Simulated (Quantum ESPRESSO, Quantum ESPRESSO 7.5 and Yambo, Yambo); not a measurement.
# SrHfN2 (R-3m): a self-consistent loop beyond G0W0, cycle by cycle

How far does self-consistency move the gap of SrHfN2 (R-3m)?

Program: Quantum ESPRESSO 7.5 and Yambo 5.3.0. Level of theory: LDA and many-body steps on it, plane waves. Results are calculated unless marked as measured.

Report form: the programs' logs are mostly left out.

## Step 1: The starting structure

Symmetry: R-3m, No. 166, trigonal system. The conventional cell has a = 3.357 Å, b = 3.357 Å, c = 17.766 Å, α = 90.00°, β = 90.00°, γ = 120.00°. Nearest to Sr lie 6 N at 2.64 Å. Hf has 6 N at 2.26 Å nearest. Nearest to N lie 3 Hf at 2.26 Å and 3 Sr at 2.64 Å. Farther neighbours and most contacts between anions are not listed.

The cell and positions are those that the Materials Project relaxed with its own functionals (PBE, PBE+U or r2SCAN), kept fixed. Spin-orbit coupling is left out unless a step names it.

## Step 2: Empty states on the mesh, 4×4×4 mesh, 76 bands

This step: Quantum ESPRESSO 7.5; DFT, LDA, plane waves, norm-conserving pseudopotentials.

The sums over transitions need many empty states on a uniform mesh; this step solves for them.

pw.in reads:

```
&control
  calculation = 'nscf'
  prefix = 'x'
  outdir = 'o'
  pseudo_dir = 'pseudo'
/
&system
  ibrav = 0
  nat = 4
  ntyp = 3
  ecutwfc = 72.0
  nbnd = 76
  force_symmorphic = .true.
/
&electrons
  conv_thr = 1e-9
  electron_maxstep = 80
  diago_full_acc = .true.
  diago_thr_init = 5e-6
/
ATOMIC_SPECIES
  Sr 87.62 Sr.upf
  Hf 178.49 Hf.upf
  N 14.007 N.upf
CELL_PARAMETERS angstrom
  1.6783631056 0.9690033908 5.9220280018
  -1.6783631056 0.9690033908 5.9220280018
  -0.0000000000 -1.9380067816 5.9220280018
ATOMIC_POSITIONS crystal
  Sr 0.0000000000 0.0000000000 0.0000000000
  Hf 0.5000000000 0.5000000000 0.5000000000
  N 0.2326320000 0.2326320000 0.2326320000
  N 0.7673680000 0.7673680000 0.7673680000
K_POINTS automatic
  4 4 4 0 0 0
```

Started as:

```
$ OMP_NUM_THREADS=1 mpirun -n 4 pw.x -nk 4 -in pw.in > pw.out
```

Wall time 13 s (4 MPI ranks of Arm Neoverse V2, shared host); peak memory 0.35 GiB.

Numbers from this step:

| Property | Result |
| --- | --- |
| gap | 0.2367 eV |
| k of the valence top | 0, 0, 0 |
| k of the conduction bottom | 0, -0.5, -0.5 |
| least direct gap | 0.8033 eV |
| k points computed | 13 |
| lowest point of the top converged band, above the valence top | 47.76 eV |

On this mesh the gap is 0.237 eV.

The density comes from a self-consistent run that is not shown.

## Step 3: Conversion and set-up

This step: Yambo 5.3.0; conversion and set-up on LDA, plane waves, norm-conserving pseudopotentials.

The states are converted to the many-body program's format and the q mesh is built.

Started as:

```
$ (cd o/x.save; p2y > p2y.log; mv SAVE ../..); yambo > setup.log
```

## Step 4: G0W0

G0W0 replaces the xc potential by the self-energy, built once from these orbitals. Only a window of levels is corrected, while the sums run over the empty bands that the input names.

This step: G0W0 on LDA, plane waves, norm-conserving pseudopotentials.

gw1.in reads:

```
HF_and_locXC
gw0
dyson
ppa
em1d
rim_cut
RandQpts= 1000000
RandGvec= 1 RL
EXXRLvcs= 72 Ry
VXCRLvcs= 288 Ry
Chimod= "HARTREE"
% BndsRnXp
 1 | 76 |
%
NGsBlkXp= 7 Ry
% LongDrXp
 1 | 1 | 1 |
%
% GbndRnge
 1 | 76 |
%
DysSolver= "n"
ExtendOut
PPAPntXp= 27.21138 eV
% QPkrange
 1 | 13 | 9 | 22 |
%
```

Started as:

```
$ OMP_NUM_THREADS=1 mpirun -n 4 yambo -F gw1.in -J gw1 -C gw1 > gw1.log
```

Numbers from this step:

```yaml
g0w0_gap_on_the_mesh: 0.8007 eV
starting_gap_on_the_mesh: 0.2367 eV
k_of_the_valence_top: 0, 0, 0
k_of_the_conduction_bottom: 0, -0.5, -0.5
least_direct_g0w0_gap_on_the_computed_points: 1.442 eV
z_at_the_valence_top: 0.7814
z_at_the_conduction_bottom: 0.8239
```

The gap on the mesh goes from 0.24 eV to 0.80 eV, a correction of +0.56 eV.

## Step 5: evGW0, cycle 1

This step: evGW0 on LDA, plane waves, norm-conserving pseudopotentials.

gw2.in, as its differences from gw1.in of step 4:

```diff
@@ -27 +27,2 @@
 %
+GfnQPdb= "E < ./gw1/ndb.QP"
```

Started as:

```
$ OMP_NUM_THREADS=1 mpirun -n 4 yambo -F gw2.in -J gw2,gw1_W -C gw2 > gw2.log
```

Numbers from this step:

```yaml
quasiparticle_gap_on_the_mesh: 0.8787 eV
gap_of_the_density_functional_on_the_mesh: 0.2367 eV
k_of_the_valence_top: 0, 0, 0
k_of_the_conduction_bottom: 0, -0.5, -0.5
least_direct_quasiparticle_gap_on_the_computed_points: 1.530 eV
z_at_the_valence_top: 0.7853
z_at_the_conduction_bottom: 0.8315
```

Against G0W0 in Yambo (4×4×4 mesh, 76 bands, screening to 95.2 eV, Godby-Needs plasmon pole), the gap moves by +0.078 eV.

The program's own table gives 0.974 eV, which is too large where the input levels are shifted: this version takes Σc at the unshifted level E₀, yet steps from the shifted one. The value above is the Newton step from E₀, E₀ + Z(Σc + Σx − Vxc), rebuilt from the printed columns.

## Step 6: evGW0, cycle 2

The corrected levels of the last cycle go back in.

gw3.in, as its differences from gw2.in of step 5:

```diff
@@ -27,2 +27,2 @@
 %
-GfnQPdb= "E < ./gw1/ndb.QP"
+GfnQPdb= "E < ./gw2_fix/ndb.QP"
```

Started as:

```
$ OMP_NUM_THREADS=1 mpirun -n 4 yambo -F gw3.in -J gw3,gw1_W -C gw3 > gw3.log
```

This step gave:

```yaml
quasiparticle_gap_on_the_mesh: 0.8899 eV
gap_of_the_density_functional_on_the_mesh: 0.2367 eV
k_of_the_valence_top: 0, 0, 0
k_of_the_conduction_bottom: 0, -0.5, -0.5
least_direct_quasiparticle_gap_on_the_computed_points: 1.542 eV
```

Against the cycle before, the gap moves by +0.011 eV.

The program's own table gives 0.997 eV, which is too large where the input levels are shifted: this version takes Σc at the unshifted level E₀, yet steps from the shifted one. The value above is the Newton step from E₀, E₀ + Z(Σc + Σx − Vxc), rebuilt from the printed columns.

## Step 7: evGW0, cycle 3

gw4.in, as its differences from gw3.in of step 6:

```diff
@@ -27,2 +27,2 @@
 %
-GfnQPdb= "E < ./gw2_fix/ndb.QP"
+GfnQPdb= "E < ./gw3_fix/ndb.QP"
```

Started as:

```
$ OMP_NUM_THREADS=1 mpirun -n 4 yambo -F gw4.in -J gw4,gw1_W -C gw4 > gw4.log
```

This step gave:

```
quasiparticle gap on the mesh                         : 0.8915 eV
gap of the density functional on the mesh             : 0.2367 eV
k of the valence top                                  : 0, 0, 0
k of the conduction bottom                            : 0, -0.5, -0.5
least direct quasiparticle gap on the computed points : 1.544 eV
```

Against the cycle before, the gap moves by +0.002 eV.

The program's own table gives 1.001 eV, which is too large where the input levels are shifted: this version takes Σc at the unshifted level E₀, yet steps from the shifted one. The value above is the Newton step from E₀, E₀ + Z(Σc + Σx − Vxc), rebuilt from the printed columns.

## Step 8: The runs together

| run | mesh | bands | screening cutoff (eV) | DFT gap (eV) | gap on the mesh (eV) | direct (eV) |
| --- | --- | --- | --- | --- | --- | --- |
| G0W0 | 4×4×4 | 76 | 95.2 | 0.237 | 0.801 | 1.442 |
| evGW0, cycle 1 | 4×4×4 | 76 | 95.2 | 0.237 | 0.879 | 1.530 |
| evGW0, cycle 2 | 4×4×4 | 76 | 95.2 | 0.237 | 0.890 | 1.542 |
| evGW0, cycle 3 | 4×4×4 | 76 | 95.2 | 0.237 | 0.892 | 1.544 |

## Step 9: Summary of results

- G0W0: 0.801 eV
- evGW0, cycle 1: 0.879 eV
- evGW0, cycle 2: 0.890 eV
- evGW0, cycle 3: 0.892 eV
- known limits: not at the basis limit; no spin-orbit coupling

**Reading.** evGW0 ends at 0.89 eV, +0.09 eV from G0W0, after 3 cycles; the last moved the gap by 0.002 eV. Bands and cutoff are finite, so the gap is not at the basis limit. The miss can reach some tenths of an eV and take either sign; the mesh is an error of its own. The many-body steps are scalar-relativistic: spin-orbit coupling is not in them.

[Paths, hosts, dates, memory and timing lines, banners, echoed tables and standing remarks are left out of the program output.]

[Logs are printed without paths, hosts, clocks, repeated set-up lines and the standing remarks that a program may print on its own settings, such as how far it seeks lower states.]

[Runs of the session that timed out or met a known fault of the program may be left out.]

[Hosts, paths, dates, database ids (printed as entryN), source tags and the programs' standing remarks are cut or masked in the printed files.]
